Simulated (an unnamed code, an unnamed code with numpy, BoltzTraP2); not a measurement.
# Strain and the band edges of BeS, part 2 of 2

Wanted: volume and shear deformation potentials of BeS, with elastic constants from the same runs. The cell was relaxed beforehand at this level; its volume lies 3.3 % under that of the starting entry.

unnamed code; DFT LDA, scalar-relativistic, plane waves, PAW.

So far. Step 6 (Strained cell: along z, +0.5 %): At this level the gap is 2.81 eV on the k-mesh of the self-consistent run, which can miss the band edges. Step 7 (Strained cell: along z, -0.5 %): The run ends at a pressure of 0.56 GPa.

The database entry behind the starting cell differs from later determinations by our own check (0.1 to 0.3 % short, probably kX units), so it need not match the best structure at ambient conditions.

**9. Strained cell: shear along [111], -0.5 %**

The same strain reversed: the difference of the two runs gives the linear term.

The cell differs from the one that the last finished run ended in (a 3.409 → 3.375 Å, b 3.409 → 3.375 Å, c 3.409 → 3.375 Å, α 59.3 → 60.7°, β 59.3 → 60.7°, γ 59.3 → 60.7°).

File input.yaml:

```yaml
crystal:
  lattice:
    - [-0.0239820144, 2.386210434, 2.386210434]
    - [2.386210434, -0.0239820144, 2.386210434]
    - [2.386210434, 2.386210434, -0.0239820144]
  atoms:
    - { symbol: Be, position: [0.0, 0.0, 0.0] }
    - { symbol: S, position: [0.75, 0.75, 0.75] }
kpoints:
  mp_grid: { grid: [6, 6, 6] }
hamiltonian:
  xc: lda
scf:
  occupations: { method: gaussian, width: 0.01 }
  n_extra_bands: 8
output:
  forces: true
  stress: true
  eigenvalues: true
  eigenstates:
    kpoints: [[0.0, 0.5, 0.5], [0.5, 0.0, 0.5], [0.5, 0.5, 0.0], [0.0, 0.0, 0.0]]
  write_potential: true
  volumetric_format: npy
relax:
  adjacent_minimum: "off"
  f_tol: 0.002
  max_steps: 30
```

Command:

```bash
$ dft run input.yaml --threads 2 --pin off --max-ram 5120MiB --backend cpu --events-out ev --progress --plain --runs-dir out
```

Numbers of over 12 decimals in the logs are rounded to 6 here.

Log:

```text
[...]
Crystal: 2 atoms, lattice volume = 27.584 Å³
Basis set: ecut = 420 eV, 537 PW (Γ)
Bands: 12, of which v1, the nominal top of the filled ones, is band 4 counted from 1 (3 counted from 0)
Symmetry: 6 space group operations
[...]
k-points: 32 of 216 (time reversal used)
[...]
k-point 31: bands = [-6.5543, -0.4868, 4.3812, 4.3812, 10.8895, 11.8693, 11.8693, 16.5548, ... 4 higher]
--- Relaxed structure (3 steps of the walk, 3 accepted, 0 SCFs on fresh bases) ---
  F+E_penalty+E_count = -960.01346716 eV   max|allowed force component| = 4.629e-4 eV/Å
  atoms:
    - { symbol: Be, position: [0.000610459, 0.000610459, 0.000610459] }
    - { symbol: S, position: [0.749390, 0.749390, 0.749390] }
[key lines of the parts left out:]
SCF converged after 4 iterations
Free energy (F): -960.013467 eV
Fermi energy:    7.007535 eV
P = ⅓ Tr σ = 0.0568 GPa (0.568 kbar)
```

The job ended after 1.6 s (2 threads of Arm Neoverse V2, shared host; peak memory 0.27 GiB; 3 s of CPU time).

From the run's Fermi level; bands 1 to 4 are filled. Levels at the listed points:

```
 k1   k2   k3  band 2 (eV)  band 3 (eV)  band 4 (eV)  band 5 (eV)  band 6 (eV)  band 7 (eV)
  0  0.5  0.5       -6.662       -4.309       -4.171        1.369        3.303        11.31
0.5    0  0.5       -6.662       -4.309       -4.171        1.369        3.303        11.31
0.5  0.5    0       -6.662       -4.309       -4.171        1.369        3.303        11.31
  0    0    0        -1.49        -1.49       -1.369        3.984        3.984        4.116
```

The relaxation ends 0.2 meV an atom lower, with a largest force component of 4.6e-4 eV/Å.

**10. Deformation potentials**

Levels of different cells share no zero. Differences between bands need none; single edges are taken against the potential at the nuclei.

This step: DFT LDA, scalar-relativistic, plane waves, PAW (unnamed code with numpy post-processing).

This step gave:

* bulk modulus: 102.4 GPa
* conduction volume potential: 3.033 eV, from the electrostatic potential at the nuclei
* valence volume potential: 0.751 eV, from the electrostatic potential at the nuclei
* C11: 168.9 GPa
* C12: 69.1 GPa
* C44: 87.2 GPa
* shear deformation potential b: -1.845 eV (Bir-Pikus, valence band at Γ)
* shear deformation potential d: -4.735 eV (Bir-Pikus, valence band at Γ)
* Ξu of the X valleys: 8.153 eV, Herring-Vogt Xi_u of that conduction valley
* volume deformation potential of the gap: 2.282 eV, dE_gap/dlnV
* pressure coefficient of the gap: -22.3 meV/GPa

Central differences at +-0.005; hydro per unit volume strain; trig: xy = yz = xz; mean over a degenerate set; potential at the nuclei: smooth potential under a Gaussian of 0.2 Å, mean over atoms; neither reference gives absolute potentials. Deformation, by row:

```
strain        band  point  kx (Å⁻¹)  ky (Å⁻¹)  kz (Å⁻¹)  dE/d(strain), from the electrostatic potential at the nuclei (eV)  the same from the deepest semicore band (eV)  lowest branch less the mean (eV)  highest branch less the mean (eV)
 hydro  conduction      X     -1.31         0         0                                                              3.033                                             -                                 -                                  -
 hydro     valence      Γ         0         0         0                                                              0.751                                             -                                 0                                  0
    zz  conduction      X     -1.31         0         0                                                              0.314                                             -                                 -                                  -
    zz  conduction      X         0         0     -1.31                                                              8.467                                             -                                 -                                  -
    zz     valence      Γ         0         0         0                                                              0.749                                             -                            -3.691                              1.845
  trig  conduction      X     -1.31         0         0                                                               0.01                                             -                                 -                                  -
  trig     valence      Γ         0         0         0                                                              0.001                                             -                             -16.4                              8.201
```

One per cent more volume, by uniform scaling, moves the gap of 2.82 eV by +23 meV.

**11. Outcome**

```json
{
 "bulk modulus": "102.4 GPa",
 "conduction volume potential": "3.033 eV, from the electrostatic potential at the nuclei",
 "valence volume potential": "0.751 eV, from the electrostatic potential at the nuclei",
 "C11": "168.9 GPa",
 "C12": "69.1 GPa",
 "C44": "87.2 GPa",
 "shear deformation potential b": "-1.845 eV (Bir-Pikus, valence band at Γ)",
 "shear deformation potential d": "-4.735 eV (Bir-Pikus, valence band at Γ)",
 "Ξu of the X valleys": "8.153 eV, Herring-Vogt Xi_u of that conduction valley",
 "volume deformation potential of the gap": "2.282 eV, dE_gap/dlnV",
 "pressure coefficient of the gap": "-22.3 meV/GPa"
}
```

What this shows: The gap changes by 2.28 eV per unit of uniform volume strain, and by -22 meV per GPa of hydrostatic pressure. Uniform shrinking of the cell narrows the gap. A stretch along a cube axis splits the equivalent conduction valleys, which repopulates them and changes the conductivity mass. Differences between bands need no reference. Shifts of a single edge depend on the reference, and the one used here is not absolute. Without spin–orbit coupling the valence top is threefold; the coupling would split off one band and change the heavy-hole masses.

[Launcher and loader lines and one remark on files are left out of these logs.]

[Logs are printed without paths, hosts, clocks, repeated set-up lines and the standing remarks that a program may print on its own settings, such as how far it seeks lower states.]

[Hosts, paths, dates, database ids (printed as entryN), source tags and the programs' standing remarks are cut or masked in the printed files.]
